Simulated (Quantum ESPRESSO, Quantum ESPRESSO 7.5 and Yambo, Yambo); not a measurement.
## Excitons of WO3 (Pm-3m): kernels and approximations

Wanted: excitons and ε₂ of WO3 (Pm-3m), with cost.

Method: PBEsol and many-body steps on it, plane waves, in Quantum ESPRESSO 7.5 and Yambo 5.3.0.

### 1. Set-up

The structure is cubic, space group Pm-3m (No. 221). Conventional cell: a = 3.806 Å, b = 3.806 Å, c = 3.806 Å, α = 90.00°, β = 90.00°, γ = 90.00°. Nearest to W lie 6 O at 1.90 Å. Nearest to O lie 2 W at 1.90 Å. Farther neighbours and most contacts between anions are not listed.

The cell and positions are those that the Materials Project relaxed with its own functionals (PBE, PBE+U or r2SCAN), kept fixed. Spin-orbit coupling is left out unless a step names it.

### 2. Empty states on the mesh, 4×4×4 mesh, 97 bands

This step: Quantum ESPRESSO 7.5; DFT, PBEsol, plane waves, norm-conserving pseudopotentials.

The sums over transitions need many empty states on a uniform mesh; this step solves for them.

Input file pw.in:

```
&control
  calculation = 'nscf'
  prefix = 'x'
  outdir = 'o'
  pseudo_dir = 'pseudo'
/
&system
  ibrav = 0
  nat = 4
  ntyp = 2
  ecutwfc = 72.0
  nbnd = 97
  force_symmorphic = .true.
/
&electrons
  conv_thr = 1e-9
  electron_maxstep = 80
  diago_full_acc = .true.
  diago_thr_init = 5e-6
/
ATOMIC_SPECIES
  W 183.84 W.upf
  O 15.999 O.upf
CELL_PARAMETERS angstrom
  3.8062047500 0.0000000000 0.0000000000
  0.0000000000 3.8062047500 0.0000000000
  0.0000000000 0.0000000000 3.8062047500
ATOMIC_POSITIONS crystal
  W 0.0000000000 0.0000000000 0.0000000000
  O 0.0000000000 0.0000000000 0.5000000000
  O 0.0000000000 0.5000000000 0.0000000000
  O 0.5000000000 0.0000000000 0.0000000000
K_POINTS automatic
  4 4 4 0 0 0
```

Command:

```bash
$ OMP_NUM_THREADS=1 mpirun -n 4 pw.x -nk 4 -in pw.in > pw.out
```

Output:

```text
Program PWSCF v.7.5 starts

     This program is part of the open-source Quantum ESPRESSO suite
     for quantum simulation of materials; please cite
         "P. Giannozzi et al., J. Phys.:Condens. Matter 21 395502 (2009);
         "P. Giannozzi et al., J. Phys.:Condens. Matter 29 465901 (2017);
         "P. Giannozzi et al., J. Chem. Phys. 152 154105 (2020);
     in publications or presentations arising from this work. More details at

     Atomic positions and unit cell read from directory:
     o/x.save/

     Message from routine setup:
[...]
73.8958

          k = 0.0000 0.0000-0.5000 (  3868 PWs)   bands (ev):

[...]
65.3754  65.3754  66.3446  67.8322  67.9858  69.3213  69.3784  69.3784
    70.4603  70.4603  72.5581  72.5581  73.2721  73.7940  74.6671  74.8628
    74.8630

          k = 0.0000 0.2500 0.2500 (  3824 PWs)   bands (ev):

     [... further k-points ...]

     highest occupied, lowest unoccupied level (ev):     5.9305    6.5158

     XML data file, pseudopotentials, collected wavefunctions

=------------------------------------------------------------------------------=
   JOB DONE.
=------------------------------------------------------------------------------=
```

Run time: 11 s. Hardware: 4 MPI ranks of Arm Neoverse V1, shared host; peak memory 0.33 GiB.

Numbers from this step:

```yaml
gap: 0.5853 eV
k_of_the_valence_top: -0.5, -0.5, -0.5
k_of_the_conduction_bottom: 0, 0, 0
least_direct_gap: 1.637 eV
k_points_computed: 10
lowest_point_of_the_top_converged_band_above_the_valence_top: 67.9653 eV
```

On this mesh the gap is 0.585 eV.

The density comes from a self-consistent run that is not shown.

### 3. Conversion and set-up

This step: Yambo 5.3.0; conversion and set-up on PBEsol, plane waves, norm-conserving pseudopotentials.

The states are converted to the many-body program's format and the q mesh is built.

Command:

```bash
$ (cd o/x.save; p2y > p2y.log; mv SAVE ../..); yambo > setup.log
```

Output:

```text
 Yambo, version 5.3.0

 [02] CORE Variables Setup
 =========================

  [02.01] Unit cells
  ==================

  Cell kind             :  CUB
  Atoms in the cell     :  W  O
  number of W  atoms    :  1
  number of O  atoms    :  3

  List of atomic masses
  Mass of W     :  183.8400
  Mass of O     :  15.99900

  List of atomic coordinates    : [cc]
  W1       :  0.000000  0.000000  0.000000  order 1
  O1       :  0.000000  0.000000  3.596342  order 2
  O2       :  0.000000  3.596342  0.000000  order 3
  O3       :  3.596342  0.000000  0.000000  order 4

[...]
IBZ Q-points                                      :  10
 BZ  Q-points                                      :   64

 K/Q-points units:
 rlu = crystal or reduced units; cc = cartesian coordinates; iku = interal k-units

 Q [ 1]         [rlu]:  0.000000  0.000000  0.000000
 Q [ 2]         [rlu]:  0.000000  0.000000  0.250000
 Q [ 3]         [rlu]:  0.000000  0.000000 -0.500000
[...]
Q [ 8]         [rlu]:  0.250000  0.250000 -0.500000
 Q [ 9]         [rlu]:  0.250000 -0.500000 -0.500000
 Q [10]         [rlu]: -0.500000 -0.500000 -0.500000

  [03.01] X indexes
  =================

   [03.01.01] Sigma indexes
   ========================

 [06] Game Over & Game summary
```

### 4. Screening and self-energy, 4×4×4 mesh, 97 bands, screening to 129.3 eV

Now the one-shot GW correction: screening in the RPA, then the self-energy of the levels asked for.

This step: G0W0 on PBEsol, plane waves, norm-conserving pseudopotentials.

Input file gw1.in:

```
HF_and_locXC
gw0
dyson
ppa
em1d
rim_cut
RandQpts= 1000000
RandGvec= 1 RL
EXXRLvcs= 72 Ry
VXCRLvcs= 288 Ry
Chimod= "HARTREE"
% BndsRnXp
 1 | 97 |
%
NGsBlkXp= 9.5 Ry
% LongDrXp
 1 | 1 | 1 |
%
% GbndRnge
 1 | 97 |
%
DysSolver= "n"
ExtendOut
PPAPntXp= 27.21138 eV
% QPkrange
 1 | 10 | 11 | 19 |
%
```

Command:

```bash
$ OMP_NUM_THREADS=1 mpirun -n 4 yambo -F gw1.in -J gw1 -C gw1 > gw1.log
```

Output:

```text
 Yambo, version 5.3.0

 [02] CORE Variables Setup
 =========================

  [... cell, symmetries and grids as in the set-up ...]

  [02.05] Energies & Occupations
  ==============================

  [X] === General ===
  [X] Electronic Temperature                        :  0.000000  0.000000 [eV K]
  [X] Bosonic    Temperature                        :  0.000000  0.000000 [eV K]
  [X] Finite Temperature mode                       : no
  [X] El. density                                   :  0.58033E+24 [cm-3]
[...]
Sx RL components                                 :   3911

   QP @ state[ 1 ] K range                          :   1  10
   QP @ state[ 1 ] b range                          :  11  19
   GF energies kind                                 : Perdew, Burke & Ernzerhof SOL(X)+Perdew, Burke & Ernzerhof SOL(C)
   GF WF`s kind                                     : Perdew, Burke & Ernzerhof SOL(X)+Perdew, Burke & Ernzerhof SOL(C)
   Xs energies kind                                 : Perdew, Burke & Ernzerhof SOL(X)+Perdew, Burke & Ernzerhof SOL(C)
   Xs WF`s kind                                     : Perdew, Burke & Ernzerhof SOL(X)+Perdew, Burke & Ernzerhof SOL(C)

 [11] Game Over & Game summary
```

This step gave:

```
G0W0 gap on the mesh                         : 1.395 eV
starting gap on the mesh                     : 0.5853 eV
k of the valence top                         : -0.5, -0.5, -0.5
k of the conduction bottom                   : 0, 0, 0
least direct G0W0 gap on the computed points : 2.556 eV
```

The gap on the mesh goes from 0.59 eV to 1.39 eV, a correction of +0.81 eV.

The gap opens by 0.810 eV; the next steps shift the empty bands rigidly by 0.919 eV, the correction at the start's least direct gap.

### 5. Excitons

Light makes an electron and a hole together. The Bethe-Salpeter equation adds their screened attraction and their exchange, in a window of bands around the gap.

This step: Bethe-Salpeter equation on PBEsol with a scissors shift, plane waves, norm-conserving pseudopotentials.

Input file bse3.in:

```
optics
bss
bse
em1s
dipoles
rim_cut
RandQpts= 1000000
RandGvec= 1 RL
Chimod= "HARTREE"
BSKmod= "SEX"
BSEmod= "resonant"
BSSmod= "d"
BSENGexx= 30 Ry
BSENGBlk= 6 Ry
% BSEQptR
 1 | 1 |
%
% BSEBands
 8 | 19 |
%
% BEnRange
 0 | 8 | eV
%
% BDmRange
 0.1 | 0.1 | eV
%
BEnSteps= 161
% BLongDir
 1 | 0 | 0 |
%
% BndsRnXs
 1 | 53 |
%
NGsBlkXs= 6 Ry
% LongDrXs
 1 | 1 | 1 |
%
% KfnQP_E
 0.919 | 1.0 | 1.0 |
%
WRbsWF
```

Command:

```bash
$ OMP_NUM_THREADS=1 mpirun -n 4 yambo -F bse3.in -J bse3 -C bse3 > bse3.log
```

Output:

```text
 Yambo, version 5.3.0

 [02] CORE Variables Setup
 =========================

  [... cell, symmetries and grids as in the set-up ...]

  [02.05] Energies & Occupations
  ==============================

  [X] === General ===
  [X] Electronic Temperature                        :  0.000000  0.000000 [eV K]
  [X] Bosonic    Temperature                        :  0.000000  0.000000 [eV K]
  [X] Finite Temperature mode                       : no
  [X] El. density                                   :  0.58033E+24 [cm-3]
  [X] Fermi Level                                   :  5.930474 [eV]

  [X] === Gaps and Widths ===
  [X] Conduction Band Min                           :  0.585310 [eV]
  [X] Valence Band Max                              :  0.000000 [eV]
  [X] Filled Bands                                  :  16
  [X] Empty Bands                                   :   17   97
  [X] Direct Gap                                    :  1.637047 [eV]
  [X] Direct Gap localized at k                     :  1
  [X] Indirect Gap                                  :  0.585310 [eV]
  [X] Indirect Gap between kpts                     :  10   1
  [X] Last valence band width                       :  1.084427 [eV]
  [X] 1st conduction band width                     :  4.925426 [eV]

 [03] Transferred momenta grid and indexing
 ==========================================

 [BZ sampling] Q-grid is User defined and/or read from the database

 IBZ Q-points                                      :  10
 BZ  Q-points                                      :   64

 K/Q-points units:
 rlu = crystal or reduced units; cc = cartesian coordinates; iku = interal k-units

 Q [ 1]         [rlu]:  0.000000  0.000000  0.000000
 Q [ 2]         [rlu]:  0.000000  0.000000  0.250000
 Q [ 3]         [rlu]:  0.000000  0.000000 -0.500000
 Q [ 4]         [rlu]:  0.000000  0.250000  0.250000
 Q [ 5]         [rlu]:  0.000000  0.250000 -0.500000
 Q [ 6]         [rlu]:  0.000000 -0.500000 -0.500000
 Q [ 7]         [rlu]:  0.250000  0.250000  0.250000
 Q [ 8]         [rlu]:  0.250000  0.250000 -0.500000
 Q [ 9]         [rlu]:  0.250000 -0.500000 -0.500000
 Q [10]         [rlu]: -0.500000 -0.500000 -0.500000

  [03.01] X + BSE indexes
  =======================

   [03.01.01] Sigma indexes
   ========================

 [04] Coloumb potential Random Integration (RIM)
 ===============================================

  [04.01] RIM initialization
  ==========================

  * Diagonal components only detected *

  8 x (sBL volume)        :  0.083325 [a.u.]
  sBZ random points       :  1000000
  Points outside the sBZ  :   7992674
  RL volume               :  0.666602 [a.u.]
  Integrated volume       :  0.667213 [a.u.]

  [04.02] RIM integrals
  =====================

  Gamma point sphere radius             :  0.079228 [a.u.]
  Points outside the sphere             :   799758
  [Int_sBZ(q=0) 1/q^2]*(Vol_sBZ)^(-1/3) =:  7.677921
                                 should be <:  7.795600

  Summary of Coulomb integrals for non-metallic bands |Q|[au] RIM/Bare

  Q [1] 0.100000E-4 0.984904 * Q [2] 0.218388 1.050352
  Q [4] 0.308847 1.048056 * Q [7] 0.378259 1.034451
  Q [3] 0.436776 1.019613 * Q [5] 0.488331 1.017752
  Q [8] 0.534939 1.015471 * Q [6] 0.617695 1.012155
  Q [9] 0.655164 1.010963 * Q [10] 0.756518 1.008585

 [05] External/Internal QP corrections
 =====================================

 [QP_apply] Action to be applied: USER defined scissor

  [05.01]  QP corrections report
  ==============================

  [K+QP] === General ===
  [K+QP] Electronic Temperature                     :  0.000000  0.000000 [eV K]
  [K+QP] Bosonic    Temperature                     :  0.000000  0.000000 [eV K]
  [K+QP] Finite Temperature mode                    : no
  [K+QP] El. density                                :  0.58033E+24 [cm-3]
  [K+QP] Fermi Level                                :  0.000000 [eV]

  [K+QP] === Gaps and Widths ===
  [K+QP] Conduction Band Min                        :  1.504310 [eV]
[...]
[K+QP] Direct Gap localized at k                  :  1
  [K+QP] Indirect Gap                               :  1.504310 [eV]
  [K+QP] Indirect Gap between kpts                  :  10   1
  [K+QP] Last valence band width                    :  1.084427 [eV]
  [K+QP] 1st conduction band width                  :  4.925426 [eV]

  [coarse-grid] Minimum Bare Gap        [ev]:  0.585310
  [coarse-grid] Minimum Gap Correction  [ev]:  0.919000

  Eqp @ K [ 1]
  -74.78727 -38.98028 -38.98028 -38.98028 -18.31790 -17.50351 -17.50351  -3.12149
  -3.121487 -3.121487 -1.176280 -1.176280 -1.176280 -1.051737 -1.051737 -1.051737
    1.50431   1.50431   1.50431   6.53998   6.53998   7.69697  15.18937  15.21266
   15.21266  17.66683  17.66683  17.66683  22.70507  22.70507  22.70507  24.88419
  Eqp @ K [ 2]
  -74.78700 -39.01802 -38.97851 -38.97851 -18.11506 -17.49246 -17.01722  -5.05112
  -3.255916 -3.255916 -2.331251 -2.331251 -2.073506 -1.326955 -1.084427 -1.084427
[...]
Eqp @ K [ 3]
[...]
Eqp @ K [ 4]
[...]
Eqp @ K [ 5]
[...]
Eqp @ K [ 6]
[...]
Eqp @ K [ 7]
[...]
Eqp @ K [ 8]
[...]
Eqp @ K [ 9]
[...]
-7.16173     -6.63851     -5.40734     -5.40734     -5.40734    -0.277612E-6 -0.132902E-6   0.00000
    6.42974   6.42974   6.42974  10.05666  13.47020  13.47020  14.65843  14.65843
   14.65843  15.95170  15.95171  15.95171  18.19997  21.75130  21.75130  21.75130

 [06] Dipoles
 ============

  [06.01] Setup: observables and procedures
  =========================================

  [WARNING] [x,Vnl] slows the Dipoles computation. To neglect it rename the ns.kb_pp file

  [WARNING] [r,Vnl^pseudo] included in position and velocity dipoles.

  [WARNING] In case H contains other non local terms, these are neglected

 [07] Static Dielectric Matrix
 =============================

 [WR./bse3//ndb.em1s]------------------------------------------------------------
  Brillouin Zone Q/K grids (IBZ/BZ)                :   10   64   10   64
  RL vectors                                       :   4945 [WF]
  Coulomb cutoff potential                         : none
  Electronic Temperature                           :  0.000000 [K]
  Bosonic    Temperature                           :  0.000000 [K]
  Static diel. fun.  energies                      : Perdew, Burke & Ernzerhof SOL(X)+Perdew, Burke & Ernzerhof SOL(C)
  wavefunctions                                    : Perdew, Burke & Ernzerhof SOL(X)+Perdew, Burke & Ernzerhof SOL(C)
  Global Gauge                                     : length
  X matrix size                                    :   93
  X band range                                     :    1   53
  X e/h energy range                               : -1.000000 -1.000000 [eV]
  X Time ordering                                  : T
  X Hxc Kernel                                     : HARTREE
  X Drude frequency                                :  0.000000  0.000000
  X poles                                          :  100.0000 [o/o]
  RL vectors in the sum                            :   4945
  [r,Vnl] included                                 : yes
  Field direction                                  :  0.577350E-5  0.577350E-5  0.577350E-5
  BZ energy Double Grid                            : no
  BZ energy DbGd points                            : 0
  BZ Q point size factor                           : -1.000000
  X Optical Averaged directions                    : none

 [08] Bethe Salpeter Equation driver
 ===================================

  [08.01] Bethe Salpeter Equation @q1
  ===================================

   [08.01.01] Transition pre-analysis @q1
   ======================================

   [08.01.02] Transition Groups build-up @q1
   =========================================

   [BSK] Transition groups (total):  20
   [BSK] Size (resonant):  1728
   [BSK]         (total):  1728
   [BSK] N. of matrices :  1

   [08.01.03] Loading Dipoles @q1
   ==============================

   [08.01.04] Independent Particles properties @q1
   ===============================================

   [08.01.05] BSE Kernel @q1 (Resonant CORRRELATION EXCHANGE)
   ==========================================================

   [BSE] Exchange components :  1045
   [BSE] Correlation components :    93   365

    [08.01.05.01] Screened interaction header I/O
    =============================================

    [08.01.05.02] Main kernel loop
    ==============================

    [08.01.05.03] Wave-Function Phases
    ==================================

    [BSE] WF phases found       :  36.44097 [o/o]

   [08.01.06] BSE solver(s) @q1
   ============================

   [08.01.07] Diago Solver @q1
   ===========================

 [11] Game Over & Game summary
```

This step gave:

* transitions in the window: 1728
* direct gap of the transition levels: 2.556 eV
* lowest state: 2.272 eV
* first strong exciton (over a fiftieth of the strongest listed): 2.297 eV
* binding of the lowest state below the direct gap: 0.2837 eV
* Coulomb term of one mesh cell: 0.1709 eV

The binding is 1.7 times the screened Coulomb term of one mesh cell (0.17 eV), so it is not shown settled.

The lowest state lies at 2.272 eV, 0.284 eV under the direct gap.

Lines within 3 meV are set at the lowest of them, and the highest group, which the list may cut short, is left out. Exciton lines, with heights relative to the strongest:

| position (eV) | lines merged | strength, relative |
| --- | --- | --- |
| 2.272 | 3 | 0.0 |
| 2.297 | 3 | 100 |
| 2.393 | 3 | 0.0 |
| 2.441 | 6 | 13 |
| 2.461 | 2 | 0.0 |
| 2.469 | 1 | 0.0 |

The ε₂ has structure finer than the step of the table below, so its rows give means over 0.2 eV, whole bins alone (the curve runs from 0 to 8 eV). Peaks (eV: height): BSE 2.30: 87.4, 4.80: 24.2; no electron-hole interaction 2.65: 79.6, 5.15: 27.5.

Field along x; broadening 0.1 eV; transition window only. Limits: finite bands, cutoff and mesh; no spin-orbit coupling; coarse k mesh; exciton not shown settled in the k mesh. ε₂ against photon energy; means over each step:

| photon energy (eV) | BSE | no electron-hole interaction |
| --- | --- | --- |
| 0.2 | 0.244 | 0.178 |
| 0.4 | 0.294 | 0.209 |
| 0.6 | 0.362 | 0.249 |
| 0.8 | 0.458 | 0.303 |
| 1.0 | 0.601 | 0.377 |
| 1.2 | 0.826 | 0.484 |
| 1.4 | 1.21 | 0.646 |
| 1.6 | 1.96 | 0.911 |
| 1.8 | 3.77 | 1.39 |
| 2.0 | 10.2 | 2.40 |
| 2.2 | 49.2 | 5.18 |
| 2.4 | 54.1 | 18.2 |
| 2.6 | 14.8 | 66.4 |
| 2.8 | 4.75 | 27.8 |
| 3.0 | 2.44 | 6.73 |
| 3.2 | 1.71 | 2.97 |
| 3.4 | 1.78 | 1.83 |
| 3.6 | 4.24 | 1.61 |
| 3.8 | 3.50 | 2.95 |
| 4.0 | 2.83 | 2.30 |
| 4.2 | 3.96 | 2.45 |
| 4.4 | 5.47 | 2.52 |
| 4.6 | 15.7 | 2.97 |
| 4.8 | 21.8 | 5.89 |
| 5.0 | 9.05 | 12.5 |
| 5.2 | 4.02 | 23.4 |
| 5.4 | 2.23 | 11.8 |
| 5.6 | 1.74 | 5.02 |
| 5.8 | 3.03 | 2.86 |
| 6.0 | 2.94 | 4.38 |
| 6.2 | 1.41 | 6.04 |
| 6.4 | 1.06 | 3.32 |
| 6.6 | 0.784 | 1.96 |
| 6.8 | 0.782 | 1.69 |
| 7.0 | 0.373 | 2.21 |
| 7.2 | 0.251 | 0.890 |
| 7.4 | 0.203 | 0.550 |
| 7.6 | 0.148 | 0.393 |
| 7.8 | 0.122 | 0.226 |

(Continued in part 2 of 3.)

[Paths, hosts, dates, memory and timing lines, banners, echoed tables and standing remarks are left out of the program output.]

[Logs are printed without paths, hosts, clocks, repeated set-up lines and the standing remarks that a program may print on its own settings, such as how far it seeks lower states.]

[Runs of the session that timed out or met a known fault of the program may be left out.]

[Hosts, paths, dates, database ids (printed as entryN), source tags and the programs' standing remarks are cut or masked in the printed files.]
